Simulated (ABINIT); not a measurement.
# AlP (F-43m): changed settings of a GW run in ABINIT

Aim: change inputs of a GW run on AlP (F-43m) and see what moves.

Program: ABINIT 10.8.3. Level of theory: PBE and many-body steps on it, plane waves. Results are calculated unless marked as measured.

## Step 1: Starting point

It takes space group F-43m (No. 216, cubic). The conventional cell has a = 5.473 Å, b = 5.473 Å, c = 5.473 Å, α = 90.00°, β = 90.00°, γ = 90.00°. Al has 4 P at 2.37 Å nearest. Nearest to P lie 4 Al at 2.37 Å. Farther neighbours are not listed.

Coordinates:

```cif
data_structure
_symmetry_space_group_name_H-M 'P 1'
_symmetry_Int_Tables_number 1
_cell_length_a 3.8700
_cell_length_b 3.8700
_cell_length_c 3.8700
_cell_angle_alpha 60.000
_cell_angle_beta 60.000
_cell_angle_gamma 60.000
_cell_volume 40.98
loop_
_atom_site_label
_atom_site_type_symbol
_atom_site_fract_x
_atom_site_fract_y
_atom_site_fract_z
_atom_site_occupancy
Al1 Al 0.00000 0.00000 0.00000 1
P2 P 0.75000 0.75000 0.75000 1
```

The cell and positions are those that the Materials Project relaxed with its own functionals (PBE, PBE+U or r2SCAN), kept fixed.

## Step 2: Screening, 4×4×4 mesh, 174 bands, screening to 228.6 eV

This step: ABINIT 10.8.3; RPA screening on PBE, plane waves, norm-conserving pseudopotentials.

The RPA dielectric matrix is built and inverted for each q.

Contents of run.abi:

```
acell 3*1.0 Angstrom
rprim 
  -0.000000000000 2.736483713000 2.736483713000
  2.736483713000 -0.000000000000 2.736483713000
  2.736483713000 2.736483713000 -0.000000000000
ntypat 2
znucl 13 15
natom 2
typat 1 2
xred 
  0.000000000000 0.000000000000 0.000000000000
  0.750000000000 0.750000000000 0.750000000000
pp_dirpath "pseudos"
pseudos "Al.upf, P.upf"
ecut 18
ngkpt 4 4 4
nshiftk 1
shiftk 0 0 0
kptopt 1
chksymbreak 0
istwfk *1
occopt 1
irdwfk 1
optdriver 3
nband 174
ecuteps 8.4
inclvkb 2
awtr 1
symchi 1
indata_prefix "in"
outdata_prefix "out"
tmpdata_prefix "tmp"
```

Command:

```
> OMP_NUM_THREADS=1 mpirun -n 8 abinit run.abi > log
```

Log:

```text
.Version 10.8.3 of ABINIT. v10.8.2 released Aug 2026.

 Symmetries : space group F-4 3 m (#216); Bravais cF (face-center cubic)
[... echo of the input left out ...]
== DATASET  1 ==================================================================
-   mpi_nproc: 8, omp_nthreads: 1 (-1 if OMP is not activated)

--- !DatasetInfo
iteration_state: {dtset: 1, }
dimensions: {natom: 2, nkpt: 8, mband: 174, nsppol: 1, nspinor: 1, nspden: 1, mpw: 1036, }
cutoff_energies: {ecut:  18.0, pawecutdg:  -1.0, }
electrons: {nelect:   8.00000000E+00, charge:   0.00000000E+00, occopt:   1.00000000E+00, tsmear:   1.00000000E-02, }

 SCREENING: Calculation of the susceptibility and dielectric matrices

 Based on a program developped by R.W. Godby, V. Olevano, G. Onida, and L. Reining.
 Incorporated in ABINIT by V. Olevano, G.-M. Rignanese, and M. Torrent.
.Using double precision arithmetic ; gwpc =  8

[... cell and pseudopotentials left out ...]
--------------------------------------------------------------------------------

 ==== K-mesh for the wavefunctions ====
 Number of points in the irreducible wedge :     8
[... list of points left out ...]
 Together with 24 symmetry operations and time-reversal symmetry
 yields    64 points in the full Brillouin Zone.

 ==== Q-mesh for the screening function ====
 Number of points in the irreducible wedge :     8
[... list of points left out ...]
 Together with 24 symmetry operations and time-reversal symmetry
 yields    64 points in the full Brillouin Zone.

 setmesh: FFT mesh size selected  =    24x   24x   24
          total number of points  =        13824

 vcoul_init : cutoff-mode = AUXILIARY_FUNCTION
 q-points for optical limit:   1
     1)      0.000010    0.000020    0.000030

- screening: taking advantage of time-reversal symmetry
- Maximum band index for partially occupied states nbvw = 4
- Remaining bands to be divided among processors   nbcw = 170
- Number of bands treated by each node ~21

 Number of electrons calculated from density =    8.0000; Expected =    8.0000
 average of density, n =  0.028926
 r_s =    2.0209
 omega_plasma =   16.4058 [eV]

 calculating chi0 at frequencies [eV] :
  1    0.000000E+00    0.000000E+00
  2    0.000000E+00    1.640582E+01

--------------------------------------------------------------------------------
  q-point number  1        q = ( 0.000000, 0.000000, 0.000000) [r.l.u.]
--------------------------------------------------------------------------------
[... chi0 elements left out ...]
 For q-point:  0.000010 0.000020 0.000030
  dielectric constant =  10.7344
  dielectric constant without local fields =  12.2238

  Average fulfillment of the sum rule on Im[epsilon] for q-point    1 :     92.48  [%]
[... wings left out ...]
  q-point number  2        q = ( 0.250000, 0.000000, 0.000000) [r.l.u.]
--------------------------------------------------------------------------------
[... chi0 elements left out ...]
  Average fulfillment of the sum rule on Im[epsilon] for q-point    2 :     93.74  [%]

 [... 6 further q-points ...]
```

It took 18 s on 8 MPI ranks of Arm Neoverse N1, shared host; peak memory 0.92 GiB; 2.4 min of CPU time.

This step gave:

```yaml
eps_infinity_with_local_fields_on_this_mesh_along_the_program_s_q_direction: 10.73
the_same_without_local_fields: 12.22
plasma_frequency: 16.41 eV
plane_waves_in_the_screening_matrix: 331
```

Local fields lower ε∞ by 12 %. On a Γ-centred mesh this coarse the value itself is usually too large, while a short band sum pulls it down.

## Step 3: Base

The self-energy is evaluated for the states that the input lists, and the levels follow from it, in one-shot runs by the linearised quasiparticle equation.

This step: G0W0 on PBE, plane waves, norm-conserving pseudopotentials.

Edit run.abi of step 2 so:

```diff
@@ -23,8 +23,17 @@
 irdwfk 1
-optdriver 3
+optdriver 4
 nband 174
+gwcalctyp 0
+ecutsigx 18
+symsigma 1
+nkptgw 2
+kptgw 
+  0.0000000000 0.0000000000 0.0000000000
+  0.5000000000 0.5000000000 0.0000000000
+bdgw 
+  2 8
+  3 6
 ecuteps 8.4
-inclvkb 2
-awtr 1
-symchi 1
+irdscr 1
+ppmodel 1
 indata_prefix "in"
```

Log:

```text
.Version 10.8.3 of ABINIT. v10.8.2 released Aug 2026.

 Symmetries : space group F-4 3 m (#216); Bravais cF (face-center cubic)
[... echo of the input left out ...]
== DATASET  1 ==================================================================
-   mpi_nproc: 8, omp_nthreads: 1 (-1 if OMP is not activated)

--- !DatasetInfo
iteration_state: {dtset: 1, }
dimensions: {natom: 2, nkpt: 8, mband: 174, nsppol: 1, nspinor: 1, nspden: 1, mpw: 1036, }
cutoff_energies: {ecut:  18.0, pawecutdg:  -1.0, }
electrons: {nelect:   8.00000000E+00, charge:   0.00000000E+00, occopt:   1.00000000E+00, tsmear:   1.00000000E-02, }

 SIGMA: Calculation of the GW corrections

 Based on a program developped by R.W. Godby, V. Olevano, G. Onida, and L. Reining.
 Incorporated in ABINIT by V. Olevano, G.-M. Rignanese, and M. Torrent.
.Using double precision arithmetic ; gwpc =  8

[... cell and pseudopotentials left out ...]
--------------------------------------------------------------------------------

 ==== K-mesh for the wavefunctions ====
 Number of points in the irreducible wedge :     8
[... list of points left out ...]
 Together with 24 symmetry operations and time-reversal symmetry
 yields    64 points in the full Brillouin Zone.

 ==== Q-mesh for screening function ====
 Number of points in the irreducible wedge :     8
[... list of points left out ...]
 Together with 24 symmetry operations and time-reversal symmetry
 yields    64 points in the full Brillouin Zone.

 vcoul_init : cutoff-mode = AUXILIARY_FUNCTION
 q-points for optical limit:   1
     1)      0.000010    0.000020    0.000030
 setmesh: FFT mesh size selected  =    27x   27x   27
          total number of points  =        19683

 Number of electrons calculated from density =    8.0000; Expected =    8.0000
 average of density, n =  0.028926
 r_s =    2.0209
 omega_plasma =   16.4058 [eV]

 === KS Band Gaps ===
  >>>> For spin  1
   Minimum direct gap =   3.2230 [eV], located at k-point      :   0.0000  0.0000  0.0000
   Fundamental gap    =   1.5875 [eV], Top of valence bands at :   0.0000  0.0000  0.0000
                                       Bottom of conduction at :   0.5000  0.5000  0.0000
 SIGMA fundamental parameters:
 PLASMON POLE MODEL  1
 number of plane-waves for SigmaX                  965
 number of plane-waves for SigmaC and W            331
 number of plane-waves for wavefunctions           965
 number of bands                                   174
 number of independent spin polarizations            1
 number of spinorial components                      1
 number of k-points in IBZ                           8
 number of q-points in IBZ                           8
 number of symmetry operations                      24
 number of k-points in BZ                           64
 number of q-points in BZ                           64
 number of frequencies for dSigma/dE                 9
 frequency step for dSigma/dE [eV]                0.25
 number of omega for Sigma on real axis              0
 max omega for Sigma on real axis  [eV]           0.00
 zcut for avoiding poles [eV]                     0.10

 EPSILON^-1 parameters (SCR file):
 dimension of the eps^-1 matrix on file            331
 dimension of the eps^-1 matrix used               331
 number of plane-waves for wavefunctions           965
 number of bands                                   174
 number of q-points in IBZ                           8
 number of frequencies                               2
 number of real frequencies                          1
 number of imag frequencies                          1

 matrix elements of self-energy operator (all in [eV])

 Perturbative Calculation

--- !SelfEnergy_ee
iteration_state: {dtset: 1, }
kpoint     : [   0.000,    0.000,    0.000, ]
spin       : 1
KS_gap     :    3.223
QP_gap     :    4.122
Delta_QP_KS:    0.899
data: !SigmaeeData |
     Band     E0 <VxcDFT>   SigX SigC(E0)      Z dSigC/dE  Sig(E)    E-E0       E
        2   3.774 -11.888 -14.159   1.270   0.765  -0.308 -12.654  -0.765   3.009
        3   3.774 -11.888 -14.159   1.270   0.765  -0.308 -12.654  -0.765   3.009
        4   3.774 -11.888 -14.159   1.270   0.765  -0.308 -12.654  -0.765   3.009
        5   6.997 -10.045  -5.478  -4.395   0.778  -0.285  -9.911   0.134   7.131
        6   8.322  -9.511  -4.889  -4.363   0.777  -0.288  -9.310   0.201   8.523
        7   8.322  -9.511  -4.889  -4.363   0.777  -0.288  -9.310   0.201   8.523
        8   8.322  -9.511  -4.889  -4.363   0.777  -0.288  -9.310   0.201   8.523

--- !SelfEnergy_ee
iteration_state: {dtset: 1, }
kpoint     : [   0.500,    0.500,    0.000, ]
spin       : 1
KS_gap     :    3.678
QP_gap     :    4.567
Delta_QP_KS:    0.889
data: !SigmaeeData |
     Band     E0 <VxcDFT>   SigX SigC(E0)      Z dSigC/dE  Sig(E)    E-E0       E
        3   1.684 -10.947 -14.037   1.951   0.755  -0.325 -11.806  -0.859   0.824
        4   1.684 -10.947 -14.037   1.951   0.755  -0.325 -11.806  -0.859   0.824
        5   5.362  -8.245  -4.458  -3.750   0.794  -0.259  -8.215   0.030   5.391
        6   6.246  -8.972  -4.931  -3.846   0.790  -0.266  -8.818   0.154   6.401

== END DATASET(S) ==============================================================
================================================================================

 -outvars: echo values of variables after computation  --------
           etotal      0.0000000000E+00
            nband         174
             nkpt           8
          spgroup         216
 [... the other variables as echoed above ...]

 Calculation completed.
```

Run time: 24 s. Hardware: 8 MPI ranks; peak memory 1.3 GiB; 3.2 min of CPU time.

Numbers from this step:

```
G0W0 gap on the points computed              : 2.382 eV
starting gap on the mesh                     : 1.587 eV
k of the valence top                         : 0, 0, 0
k of the conduction bottom                   : 0.5, 0.5, 0
Z at the valence top                         : 0.765
Z at the conduction bottom                   : 0.794
least direct G0W0 gap on the computed points : 4.122 eV
```

The gap on the mesh goes from 1.59 eV to 2.38 eV, a correction of +0.79 eV.

## Step 4: Coulomb singularity

Edit run.abi of step 3 so:

```diff
@@ -38,2 +38,3 @@
 ppmodel 1
+gw_icutcoul 7
 indata_prefix "in"
```

Log:

```text
.Version 10.8.3 of ABINIT. v10.8.2 released Aug 2026.

 Symmetries : space group F-4 3 m (#216); Bravais cF (face-center cubic)
[... echo of the input left out ...]
== DATASET  1 ==================================================================
-   mpi_nproc: 8, omp_nthreads: 1 (-1 if OMP is not activated)

--- !DatasetInfo
iteration_state: {dtset: 1, }
dimensions: {natom: 2, nkpt: 8, mband: 174, nsppol: 1, nspinor: 1, nspden: 1, mpw: 1036, }
cutoff_energies: {ecut:  18.0, pawecutdg:  -1.0, }
electrons: {nelect:   8.00000000E+00, charge:   0.00000000E+00, occopt:   1.00000000E+00, tsmear:   1.00000000E-02, }

 SIGMA: Calculation of the GW corrections

 Based on a program developped by R.W. Godby, V. Olevano, G. Onida, and L. Reining.
 Incorporated in ABINIT by V. Olevano, G.-M. Rignanese, and M. Torrent.
.Using double precision arithmetic ; gwpc =  8

[... cell and pseudopotentials left out ...]
--------------------------------------------------------------------------------

 ==== K-mesh for the wavefunctions ====
 Number of points in the irreducible wedge :     8
[... list of points left out ...]
 Together with 24 symmetry operations and time-reversal symmetry
 yields    64 points in the full Brillouin Zone.

 ==== Q-mesh for screening function ====
 Number of points in the irreducible wedge :     8
[... list of points left out ...]
 Together with 24 symmetry operations and time-reversal symmetry
 yields    64 points in the full Brillouin Zone.

 vcoul_init : cutoff-mode = AUX_GB
 q-points for optical limit:   1
     1)      0.000010    0.000020    0.000030
 setmesh: FFT mesh size selected  =    27x   27x   27
          total number of points  =        19683

 Number of electrons calculated from density =    8.0000; Expected =    8.0000
[...]
number of omega for Sigma on real axis              0
 max omega for Sigma on real axis  [eV]           0.00
 zcut for avoiding poles [eV]                     0.10

 EPSILON^-1 parameters (SCR file):
 dimension of the eps^-1 matrix on file            331
 dimension of the eps^-1 matrix used               331
 number of plane-waves for wavefunctions           965
 number of bands                                   174
 number of q-points in IBZ                           8
 number of frequencies                               2
 number of real frequencies                          1
 number of imag frequencies                          1

 matrix elements of self-energy operator (all in [eV])

 Perturbative Calculation

--- !SelfEnergy_ee
iteration_state: {dtset: 1, }
kpoint     : [   0.000,    0.000,    0.000, ]
spin       : 1
KS_gap     :    3.223
QP_gap     :    4.120
Delta_QP_KS:    0.897
data: !SigmaeeData |
     Band     E0 <VxcDFT>   SigX SigC(E0)      Z dSigC/dE  Sig(E)    E-E0       E
        2   3.774 -11.888 -14.117   1.251   0.765  -0.306 -12.637  -0.749   3.025
        3   3.774 -11.888 -14.117   1.251   0.765  -0.306 -12.637  -0.749   3.025
        4   3.774 -11.888 -14.117   1.251   0.765  -0.306 -12.637  -0.749   3.025
[...]
--- !SelfEnergy_ee
iteration_state: {dtset: 1, }
kpoint     : [   0.500,    0.500,    0.000, ]
spin       : 1
KS_gap     :    3.678
QP_gap     :    4.566
Delta_QP_KS:    0.887
data: !SigmaeeData |
     Band     E0 <VxcDFT>   SigX SigC(E0)      Z dSigC/dE  Sig(E)    E-E0       E
[...]
5   5.362  -8.245  -4.458  -3.731   0.795  -0.258  -8.200   0.045   5.406
        6   6.246  -8.972  -4.931  -3.827   0.790  -0.265  -8.803   0.169   6.416

== END DATASET(S) ==============================================================
================================================================================

 -outvars: echo values of variables after computation  --------
           etotal      0.0000000000E+00
            nband         174
             nkpt           8
          spgroup         216
 [... the other variables as echoed above ...]

 Calculation completed.
```

Wall time 24 s (8 MPI ranks); peak memory 1.3 GiB.

This step gave:

```
G0W0 gap on the points computed              : 2.381 eV
starting gap on the mesh                     : 1.587 eV
k of the valence top                         : 0, 0, 0
k of the conduction bottom                   : 0.5, 0.5, 0
Z at the valence top                         : 0.765
Z at the conduction bottom                   : 0.795
least direct G0W0 gap on the computed points : 4.121 eV
```

Against G0W0 in ABINIT (4×4×4 mesh, 174 bands, screening to 228.6 eV, Godby-Needs plasmon pole), the gap moves by −0.001 eV.

## Step 5: The runs together

Times are wall times on 8 MPI ranks of Arm Neoverse N1, shared host, good to a factor of about two. A run's time includes the screening step that it read.

```csv
run,mesh,bands,screening cutoff (eV),DFT gap (eV),gap on the mesh (eV),direct (eV),ε∞ used,time
base,4×4×4,174,228.6,1.587,2.382,4.122,10.73,42 s
Coulomb singularity,4×4×4,174,228.6,1.587,2.381,4.121,10.73,42 s
```

## Step 6: Outcome

* base: 2.382 eV
* Coulomb singularity: 2.381 eV
* known limits: not at the basis limit; coarse k mesh

Coulomb singularity: −0.001 eV against base (keys changed: gw_icutcoul). Bands and cutoff are finite, so the gap is not at the basis limit. The miss can reach some tenths of an eV and take either sign; the mesh is an error of its own. In the G0W0 runs levels were corrected at 2 k points alone, so a gap called «on the mesh» is the least over those, and an edge elsewhere would be missed. The 4×4×4 mesh is coarse for this cell, which bears on the long-range parts of exchange and screening.

[Paths, hosts, dates, memory and timing lines, banners, echoed tables and standing remarks are left out of the program output.]

[Logs are printed without paths, hosts, clocks, repeated set-up lines and the standing remarks that a program may print on its own settings, such as how far it seeks lower states.]

[Runs of the session that timed out or met a known fault of the program may be left out.]

[Hosts, paths, dates, database ids (printed as entryN), source tags and the programs' standing remarks are cut or masked in the printed files.]

[G0W0 gaps are taken among the corrected bands and points alone; a level outside them can change the order at an edge.]

[Where the unnamed code stands beside ABINIT at settings called matched, ABINIT's density can come from a denser mesh and the files from another edition; pairs whose starting gaps differed by over 0.03 eV were left out, so agreement reads better than it is.]
